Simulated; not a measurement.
# The complex V_C-V_C in C (Fd-3m) at charge −2, part 2 of 2

Aim: the structure, spin and electronic states of V_C-V_C in C (Fd-3m) with charge −2. The model is a cell of 128 host atoms with 2 C taken out.

Plane-wave PAW DFT, PBEsol; relaxation and single points of a defect supercell at fixed charge in a uniform background.

So far: The structure; Relaxation, PBEsol.

## Step 3: Single point

Level of this step: plane-wave PAW DFT, PBEsol; single point of a charged defect supercell on the structure relaxed with PBEsol; PAW set soft_1.

The relaxed structure is kept and the sampling changed to a 2×2×2 shifted mesh. This run also reports how far each state near the gap is spread, and the spin density at the nuclei.

The sampling is now a 2×2×2 shifted mesh.

File qm2_M2.point/input.yaml:

```yaml
crystal:
  checkpoint: "../qm2_M2.relax.run"
  host: checkpoint
total_charge: -2
basis:
  ecutwfc: 420
  xc_grid: 2
hamiltonian:
  xc: pbesol
  pseudopotentials: { kind: paw, paw: { folder: soft_1 }, xc_functional: pbe }
kpoints:
  mp_grid: { grid: [2, 2, 2], shift: [0.5, 0.5, 0.5] }
magnetization:
  spin_polarized: true
  initial_magnetization: 2
  spin_locking: { lock_magnetization: hard }
scf:
  occupations: { method: fermi_dirac, width: 0.01 }
  max_iter: 60
output:
  forces: true
  eigenvalues: true
  charged_corrections:
    epsilon: 5.87
    static_epsilon: 5.87
    defect_position: [0.40625, 0.53125, 0.53125]
  eigenstates: { localisation: true }
  populations: true
  efg: {}
  band_densities: [{ bands: [v1, v1] }, { bands: [c1, c1] }]
  write_density: true
  write_potential: true
  volumetric_format: npy
  elf: true
checkpoint:
  read: "../qm2_M2.relax.run"
  write: "../qm2_M2.point.run"
  compress: false
  write_wavefunctions: false
  write_every: 100000
```

The run is started by

```
$ dft run input.yaml --threads 4 --pin off --max-ram 15073MiB --backend cpu --events-out ev --progress --plain --runs-dir out
```

Numbers of over 12 decimals in the logs are rounded to 6 here.

The log of the run:

```text
[...]
Warning: at least one further symmetry operation maps every atom of the structure, as the run holds it, onto an atom to within 2.90e-5 (fractional), and is not used: no operation is sought that the atoms, as the run holds them, miss by more than 2.00e-5, [...]
crystal.checkpoint: the structure is that of <dir>, a `relax` run, at its step 7: its result, under pbesol at a charge of -2 e; 126 atoms read, 0 with a starting moment; crystal.structure_sha256 for this input is
[...]
Crystal: 126 atoms, lattice volume = 718.100 Å³
Basis set: ecut = 420 eV, 14163 PW (Γ), exchange–correlation on 144×144×144 points (8 copies of the dense FFT grid, shifted against one another)
Bands: 380, of which v1, the nominal top of the filled ones, is band 253 counted from 1 (252 counted from 0)
Symmetry: 1 space group operations
[...]
k-points: 4 of 8 (time reversal used)
[...]
Stability of the state it starts from, as read at its close in the collinear treatment: not read negative (Ritz values of 1 − χ₀K, real part plus size of imaginary part, from 0.036 to 0.080, by its mixing steps under no symmetry); [...]
Starting moments: Σ|m| = 2 μB on 126 of 126 sites; this step starts from the density that it was given
[...]
iter 1 solved again at ethr=1.21e-5 eV; its pass at ethr=3.10e-3 eV (dr2=6.12e-2 eV) is discarded
SCF iter   1: F=—  HF=-31041.013160 eV  |F-HF|=—  |Δ(HF+E_count)|=         —  Δρ=2.85e-3 (↑1.37e-3 ↓2.85e-3)  dr2=5.92e-2  dr2_m=1.77e-2  M=2.000 μB ∫|m|=2.172 μB  β_m=0.30  ethr=1.21e-5  ⟨swp⟩=11.2  Hψ=21910  notcnv=0  defer=6
[...]
spin=Collinear: Kerker preconditioning applied to the charge; magnetization (m = ρ↑ − ρ↓) channel mixes plain (no charge-response kernel on spin).
SCF iter   2: F=—  HF=-31041.016321 eV  |F-HF|=—  |Δ(HF+E_count)|=   3.16e-3  Δρ=2.16e-3 (↑1.19e-3 ↓2.16e-3)  dr2=3.01e-2  dr2_m=1.24e-2  M=2.000 μB ∫|m|=2.168 μB  β_m=0.65  ethr=1.17e-5  ⟨swp⟩=2.1  Hψ=3735  notcnv=0  defer=14
[...]
SCF iter  31: F=-31041.038207 eV  HF=-31041.038207 eV  |F-HF|=9.04e-9  |Δ(HF+E_count)|=   3.88e-8  Δρ=1.02e-6 (↑1.00e-6 ↓1.02e-6)  dr2=1.54e-8  dr2_m=4.69e-9  M=2.000 μB ∫|m|=2.176 μB  ethr=7.65e-12  ⟨swp⟩=6.0  Hψ=15977  notcnv=0
[...]
iteration 31: the SCF's residuals had fallen too slowly under its mixing. It goes on by minimising its free energy, and can end on another state than longer mixing would; [...]
SCF iter  32: F=-31041.038207 eV  HF=-31041.038207 eV  |F-HF|=1.46e-9  |Δ(HF+E_count)|=   9.08e-9  Δρ=3.65e-7 (↑3.65e-7 ↓3.21e-7)  dr2=2.09e-9  dr2_m=4.38e-10  M=2.000 μB ∫|m|=2.176 μB  ethr=3.05e-12  ⟨swp⟩=5.4  Hψ=19900  notcnv=0
SCF iter  33: F=-31041.038207 eV  HF=-31041.038207 eV  |F-HF|=1.46e-9  |Δ(HF+E_count)|=    0.00e0  Δρ=3.65e-7 (↑3.65e-7 ↓3.21e-7)  dr2=2.09e-9  dr2_m=4.38e-10  M=2.000 μB ∫|m|=2.176 μB  ethr=1.00e-12  ⟨swp⟩=5.0  Hψ=16028  notcnv=0
SCF 1 converged in 33 iterations: F = -31041.038207 eV  dr2 = 2.09e-9
[...]
at 11 of the mixer's solves, the last at iteration 21, it left a direction of its history that read negative out of its fit and stepped the other way along it
SCF converged after 33 iterations
Stability not told: the SCF's own minimisation came to no verdict on its close, and a probe of this close did not settle it; the lowest value that the minimisation read is 2.0e-1 (residual 6.7e-2): no lower mode is shown, and none is ruled out
Magnetization: 2.0000 μB (254.0000 up, 252.0000 down)
Absolute magnetization: 2.1780 μB (∫|ρ↑−ρ↓|, with the PAW one-centre terms)
[...]
Per-site moments (μB) at R_I (Å): [(0.000427009, 0.634949), (-4.6928359717106974e-5, 0.634883), (0.00110632, 0.634653), [... 123 left out ...]
Free energy (F): -31041.038207 eV
[...]
Internal energy: -31041.036673 eV  (E = F + TS)
E sigma→0 (E₀):  -31041.037440 eV
Entropy (-TS):   -0.001533 eV (-0.012 meV/atom)
Fermi energy:    15.438026 (↑ 15.436893, ↓ 15.438026) eV
[...]
--- Forces (eV/Å), atoms counted from 1 ---
  atom   1  C      0.02440484     0.03408566     0.03595100
  atom   2  C     -0.02240585    -0.02809718    -0.03085941
  [... 50 atoms left out ...]
  atom  53  C      0.24928507     0.25912482     0.24457275
  atom  54  C     -0.05739046     0.00400648     0.13845772
  atom  55  C     -0.02857303    -0.01120783     0.02461044
  [... 4 atoms left out ...]
  atom  60  C     -0.03909969     0.13938611     0.01487794
  atom  61  C     -0.03069646     0.02014053    -0.01480829
  [... 14 atoms left out ...]
  atom  76  C      0.06931741    -0.00636956     0.04203054
  atom  77  C     -0.03280087    -0.17129745    -0.01720192
  [... 4 atoms left out ...]
  atom  82  C      0.06659126     0.03498209    -0.00727126
  atom  83  C     -0.01762674    -0.00391094    -0.17075230
  atom  84  C     -0.13080202    -0.18487244    -0.17672825
  [... 42 atoms left out ...]
  max |Σ_I F_I| component: 1.12e-5 eV/Å
--- PAW observables at the nuclei: V_zz in 10²¹ V/m², potentials from the cell's mean, atoms counted from 1 ---
  [... 104 lines on atoms farther from the defect left out ...]
  atom  53  C  V_zz =    -1.737383   η = 0.0091   by run symmetry: allowed
            electrostatic potential = -420.507199 V   contact ρ = 860.474450 e/Å³   contact ρ_s (e/Å³): all electrons +1.081394, valence +1.405040
  atom  54  C  V_zz =    -1.633509   η = 0.0185   by run symmetry: allowed
[...]
atom  55  C  V_zz =    -0.774249   η = 0.7708   by run symmetry: allowed
[...]
atom  60  C  V_zz =    -1.630903   η = 0.0201   by run symmetry: allowed
[...]
atom  61  C  V_zz =    -0.772527   η = 0.7765   by run symmetry: allowed
[...]
atom  76  C  V_zz =    -0.770321   η = 0.8103   by run symmetry: allowed
[...]
atom  77  C  V_zz =    -1.472467   η = 0.0157   by run symmetry: allowed
[...]
atom  82  C  V_zz =    -0.773599   η = 0.8039   by run symmetry: allowed
[...]
atom  83  C  V_zz =    -1.481291   η = 0.0159   by run symmetry: allowed
[...]
atom  84  C  V_zz =    -1.625395   η = 0.0085   by run symmetry: allowed
[...]
--- Charged-cell corrections in eV (Makov–Payne, q = -2.000 e, ε = 5.870) ---
[...]
E_corr1          = +1.582420  (monopole, q²α_M/2εL)
[...]
--- Band table (eV; the first three rows and the last of 8) ---
[...]
[... further k-points left out ...]
--- Löwdin populations: 126 sites ---
  site symbol       q [e]    m [muB]
     0      C      3.9973     0.0007
     1      C      3.9973    -0.0001
  [... 50 atoms left out ...]
    52      C      4.1188     0.4541
    53      C      4.1330     0.3336
    54      C      3.9823    -0.0020
  [... 4 atoms left out ...]
    59      C      4.1330     0.3329
    60      C      3.9823    -0.0019
  [... 14 atoms left out ...]
    75      C      3.9816     0.0076
    76      C      4.1342     0.0513
  [... 4 atoms left out ...]
    81      C      3.9815     0.0075
    82      C      4.1343     0.0519
    83      C      4.1118     0.4454
  [... 42 atoms left out ...]
  spilling = 0.003570 (of n_electrons = 506.000000)
--- Band densities, each state counted as filled ---
  window                                       electrons  max residual (eV)  cut levels
  bands: [v1, v1]                    1.000000 + 1.000000             4.5e-5           0
  bands: [c1, c1]                    1.000000 + 1.000000             4.5e-5           0
```

Elapsed: 33 min, on 4 threads of Arm Neoverse V2, shared host; peak memory 7.6 GiB.

The column dr2 measures how far the density is from self-consistency, as an energy; F and HF (Harris–Foulkes) agree once it is small.

Under PBEsol at a 2×2×2 shifted mesh the largest force component on this structure is 0.26 eV/Å, so it isn't at rest in these settings.

From eigenstates.tsv, first k-point; energies on the run's zero. The participation number counts the atoms that a state is spread over, of 126; bands count from 0.

| spin | band | energy (eV) | occupation | participation | largest share on | share |
| --- | --- | --- | --- | --- | --- | --- |
| down | 247 | 12.272 | 1.00 | 36.9 | C77 | 0.08 |
| down | 248 | 12.679 | 1.00 | 117.8 | C44 | 0.01 |
| down | 249 | 12.981 | 1.00 | 73.1 | C77 | 0.05 |
| down | 250 | 13.170 | 1.00 | 14.3 | C60 | 0.14 |
| down | 251 | 15.250 | 1.00 | 9.9 | C83 | 0.20 |
| down | 252 | 15.413 | 0.92 | 9.5 | C84 | 0.25 |
| down | 253 | 16.136 | 0.00 | 9.7 | C53 | 0.24 |
| down | 254 | 16.272 | 0.00 | 9.1 | C60 | 0.21 |
| down | 255 | 17.746 | 0.00 | 115.4 | C124 | 0.01 |
| down | 256 | 17.760 | 0.00 | 110.3 | C117 | 0.01 |
| down | 257 | 17.771 | 0.00 | 115.3 | C94 | 0.01 |
| up | 248 | 12.648 | 1.00 | 116.6 | C54 | 0.01 |
| up | 249 | 12.717 | 1.00 | 18.9 | C77 | 0.10 |
| up | 250 | 12.900 | 1.00 | 110.2 | C84 | 0.03 |
| up | 251 | 14.666 | 1.00 | 10.9 | C53 | 0.22 |
| up | 252 | 14.872 | 1.00 | 10.1 | C60 | 0.19 |
| up | 253 | 15.349 | 1.00 | 10.3 | C84 | 0.21 |
| up | 254 | 15.841 | 0.00 | 9.3 | C77 | 0.20 |
| up | 255 | 17.733 | 0.00 | 116.3 | C125 | 0.01 |
| up | 256 | 17.748 | 0.00 | 110.7 | C14 | 0.01 |
| up | 257 | 17.759 | 0.00 | 114.9 | C43 | 0.01 |
| up | 258 | 17.777 | 0.00 | 113.6 | C33 | 0.01 |

Under PBEsol at the first k-point of a 2×2×2 shifted mesh, the highest filled state is spin down, spread over 9 of 126 atoms, and the lowest empty one, 0.43 eV above it, is spin up, spread over 9 of 126 atoms.

Valence electrons by atom (Löwdin), nearest atoms first, with the excess over far atoms of the same element, which can also hold differences between inequivalent host sites (the log counts sites from 0):

| atom | distance from the centre (Å) | electrons | excess |
| --- | --- | --- | --- |
| C54 | 1.99 | 4.133 | 0.135 |
| C60 | 1.99 | 4.133 | 0.135 |
| C77 | 2.00 | 4.134 | 0.136 |
| C83 | 2.00 | 4.134 | 0.136 |
| C53 | 2.03 | 4.119 | 0.121 |
| C84 | 2.03 | 4.112 | 0.114 |
| C55 | 2.60 | 3.982 | -0.016 |
| C61 | 2.60 | 3.982 | -0.016 |

The largest moments in the atoms' spheres: C53 0.20, C84 0.20, C54 0.15, C60 0.15, C83 0.03, C77 0.02 μB.

Contact couplings A = (2/3) μ0 ge μB gN μN ρs / (2S h), for each element's most abundant magnetic isotope:

```
atom  isotope  distance from the centre (Å)  contact spin density (e/Å³)  A (MHz)
 C53      13C                          2.03                         1.08     90.1
 C84      13C                          2.03                         1.03     85.4
 C60      13C                          1.99                        0.927     77.2
 C54      13C                          1.99                        0.923     76.9
 C83      13C                          2.00                        0.174     14.5
 C77      13C                          2.00                        0.174     14.5
 C21      13C                          4.42                        0.142     11.8
 C45      13C                          4.05                        0.141     11.8
 C51      13C                          4.05                        0.141     11.7
C116      13C                          4.43                        0.137     11.4
```

Spin density in the ac plane at fractional y = 0.531, through the centre, with atoms of C within 0.45 Å of it.

Values in e/Å³, 13 rows by 16 columns, each cell a mean:
```
 0.02  0.00  0.00  0.01  0.02  0.01  0.00  0.00  0.01  0.00  0.00  0.00  0.00  0.00  0.00  0.01
 0.00  0.00  0.01  0.01  0.00  0.01  0.00  0.00  0.01  0.00  0.00  0.00  0.00  0.00  0.00  0.00
 0.00 -0.01  0.00  0.04  0.01  0.00  0.00  0.00  0.02  0.02  0.00  0.00  0.00  0.00  0.00  0.00
 0.01  0.00  0.01  0.13  0.22  0.03  0.00  0.00  0.00  0.00  0.00  0.00  0.00  0.00  0.00  0.00
 0.00  0.00  0.00  0.03  0.09  0.05  0.01  0.02  0.04  0.04  0.02  0.00  0.00  0.00  0.00  0.00
 0.01 -0.01  0.01  0.12  0.08  0.01  0.00  0.03  0.23  0.24  0.03  0.00  0.02  0.02  0.00  0.01
 0.03  0.00  0.02  0.13  0.31  0.07  0.00  0.00  0.03  0.12  0.03 -0.01  0.00  0.01  0.01  0.01
 0.00  0.00  0.01  0.04  0.03  0.03  0.01  0.01  0.02  0.01  0.00  0.00  0.00  0.00  0.00  0.00
 0.00  0.00  0.00  0.00  0.00  0.00  0.00  0.00  0.02  0.03  0.00  0.00  0.00  0.00  0.00  0.00
 0.00  0.00  0.00  0.01  0.03  0.01  0.00  0.01  0.01  0.01  0.00  0.00  0.00  0.00  0.00  0.00
 0.00  0.00  0.00  0.00  0.01  0.01  0.00  0.00  0.00  0.00  0.00  0.00  0.00  0.00  0.00  0.00
 0.00  0.00  0.00  0.00  0.01  0.00  0.00  0.00  0.01  0.00  0.00  0.00  0.00  0.00  0.00  0.00
 0.00  0.00  0.00  0.00  0.00  0.00  0.00  0.00  0.00  0.00  0.00  0.00  0.00  0.00  0.00  0.00
```
Columns run along a (10.1 Å), rows up along c (10.1 Å). Atoms in or near the plane, at fractional coordinates: C at (0.00, 0.00), C at (0.06, 0.06), C at (0.00, 0.25), C at (0.06, 0.31), C at (0.00, 0.50), C at (0.07, 0.56), C at (0.00, 0.75), C at (0.07, 0.81), C at (0.25, 0.00), C at (0.31, 0.06), C at (0.25, 0.25), C at (0.31, 0.31), C at (0.25, 0.50), C at (0.25, 0.76) and more.

Electrostatic potential energy in the ac plane at fractional y = 0.531, through the centre, with atoms of C within 0.45 Å of it. With pseudopotentials it is smooth inside the atoms' cores, unlike the true potential.

Values in eV, 13 rows by 16 columns, each cell a mean:
```
-22   7  11  -8 -23   7  11  -8 -22   6  11  -8 -22   6  11  -8
 -8  -9  11  11  -9  -8  12  11 -10 -10  11  11 -10 -10  11  11
-12 -31  -8 -14 -14 -31  -5 -10 -12 -30  -5 -12 -13 -30  -6 -11
-27   4   9 -13 -21   7   8 -18 -27   4   8 -18 -27   4   8 -17
 -7   0  14  16  14  17  18  13  -6  -3  12  10  -7   0  13  11
-13 -34  -2   5  16  19  19  18   0 -31  -4  -2 -13 -34  -3  -2
-25  -1   1 -26 -15  16  19  19  18  10   5 -26 -25  -1   3 -26
 -9   5  13   6  -9   8  17  17  13  15  16   8  -8   5  13   7
-15 -30   3   6 -15 -31   3   7 -10 -25   5   5 -16 -30   3   6
-20 -10  -2 -26 -20  -9  -1 -27 -22 -12  -4 -29 -20  -9  -2 -27
-15   7  13   1 -15   7  13   2 -13   7  13   1 -13   8  13   1
-14 -21   7  10 -14 -21   8  10 -14 -21   8  10 -14 -21   7  10
-15 -21  -6 -21 -15 -21  -6 -21 -15 -21  -5 -22 -15 -21  -6 -22
```
Columns run along a (10.1 Å; values clipped at the 3rd and 97th percentile), rows up along c (10.1 Å). Atoms in or near the plane, at fractional coordinates: C at (0.00, 0.00), C at (0.06, 0.06), C at (0.00, 0.25), C at (0.06, 0.31), C at (0.00, 0.50), C at (0.07, 0.56), C at (0.00, 0.75), C at (0.07, 0.81), C at (0.25, 0.00), C at (0.31, 0.06), C at (0.25, 0.25), C at (0.31, 0.31), C at (0.25, 0.50), C at (0.25, 0.76) and more.

Valence density in the ac plane at fractional y = 0.531, through the centre, with atoms of C within 0.45 Å of it. It is the smooth field of the valence electrons, not physical close to the nuclei.

Values in e/Å³, 13 rows by 16 columns, each cell a mean:
```
1.6 0.7 0.4 1.0 1.6 0.7 0.4 1.1 1.6 0.7 0.4 1.1 1.6 0.7 0.4 1.1
1.3 1.2 0.4 0.5 1.4 1.1 0.4 0.5 1.4 1.2 0.4 0.4 1.4 1.2 0.4 0.4
1.5 1.7 1.5 1.3 1.6 1.6 1.4 1.2 1.5 1.6 1.4 1.2 1.5 1.6 1.4 1.2
1.6 0.8 0.7 1.2 1.4 0.8 0.7 1.3 1.6 0.8 0.6 1.3 1.6 0.8 0.7 1.3
1.4 1.0 0.3 0.3 0.4 0.3 0.1 0.4 1.4 1.1 0.3 0.5 1.4 1.0 0.3 0.5
1.4 1.7 1.2 0.7 0.3 0.1 0.1 0.1 0.8 1.6 1.3 1.0 1.4 1.7 1.2 1.0
1.6 1.0 1.1 1.5 1.2 0.3 0.1 0.1 0.2 0.5 0.9 1.6 1.6 1.0 1.0 1.5
1.5 0.8 0.3 0.7 1.6 0.8 0.2 0.2 0.5 0.4 0.2 0.6 1.5 0.8 0.2 0.6
1.4 1.6 0.9 0.7 1.4 1.6 0.9 0.7 1.3 1.5 0.9 0.7 1.4 1.6 0.9 0.7
1.6 1.2 1.2 1.6 1.6 1.2 1.2 1.6 1.7 1.3 1.4 1.7 1.6 1.2 1.2 1.6
1.5 0.7 0.3 0.8 1.6 0.7 0.3 0.8 1.5 0.7 0.3 0.8 1.5 0.7 0.3 0.8
1.4 1.4 0.6 0.5 1.4 1.4 0.6 0.5 1.4 1.4 0.6 0.5 1.3 1.4 0.6 0.5
1.6 1.5 1.4 1.5 1.6 1.5 1.4 1.5 1.6 1.5 1.4 1.5 1.6 1.5 1.5 1.5
```
Columns run along a (10.1 Å), rows up along c (10.1 Å). Atoms in or near the plane, at fractional coordinates: C at (0.00, 0.00), C at (0.06, 0.06), C at (0.00, 0.25), C at (0.06, 0.31), C at (0.00, 0.50), C at (0.07, 0.56), C at (0.00, 0.75), C at (0.07, 0.81), C at (0.25, 0.00), C at (0.31, 0.06), C at (0.25, 0.25), C at (0.31, 0.31), C at (0.25, 0.50), C at (0.25, 0.76) and more.

From the caveats of place-levels on the PBEsol run of this state at a 2×2×2 shifted mesh, each cut to its opening words:

- charge −2 (2 μB): it parts from the run at its places by a charge that spreads by about 1.6 Å along one vector (1.4 Å or more is wide), by its potential at epsilon 5.87, taken [...]
- charge −2 (2 μB): flagged: stability check not made

## Step 4: Summary of results

```
charge                                                                 : −2
total moment                                                           : 2.00 μB, locked in the input
energy over the lowest state of this charge, uncorrected               : 0.12 eV
energy gained in the first finished relaxation of this state as set up : 7.84 eV, from the randomly displaced start
largest displacement from the ideal sites                              : 0.10 Å
atoms nearest to the centre                                            : C 1.99, C 1.99, C 2.00, C 2.00, C 2.03, C 2.03 Å
correction by place-levels, image charge and alignment (PBEsol)        : 2.11 eV
highest filled state at the first k-point                              : spin down, spread over 9 of 126 atoms
lowest empty state at the first k-point                                : 0.43 eV above it, spin up, spread over 9 of 126 atoms
```

What this shows: At charge −2 the cell relaxes by 7.84 eV from its start (a figure that depends in part on that start) in its first finished relaxation; after the last one (PBEsol) atoms stand up to 0.10 Å from the ideal sites; at the first k-point the highest filled state is spread over 9 of 126 atoms and the lowest empty one lies 0.43 eV above it. place-levels (PBEsol) holds charge −2 at 0 μB (lowest) and 2 μB (0.11 eV over the lowest), and puts (−1/−2) at 2.98 eV above the valence top, with a gap of 4.02 eV. Another run of this charge, with another spin or start, lies 0.12 eV lower under PBEsol at a 2×2×2 shifted mesh, a margin that sampling or further relaxation can turn. The energy fell by 7.839 eV from the randomly displaced start; against the sites as typed, C84 ends farthest off, by 0.10 Å, once the mean shift is taken out. What this leaves open: PBEsol makes the gap too small and tends to spread out bound carriers; force components of up to 0.26 eV/Å remain in a run at the final settings.

[Logs are printed without paths, hosts, clocks, repeated set-up lines and the standing remarks that a program may print on its own settings, such as how far it seeks lower states.]

[Hosts, paths, dates, database ids (printed as entryN), source tags and the programs' standing remarks are cut or masked in the printed files.]

[A defect's name tells the site on which it was built; relaxed atoms can leave that site.]

[For some hosts the program warned that the k-mesh of the response run may be too coarse for force constants and the static dielectric constant; such warnings are not shown here.]
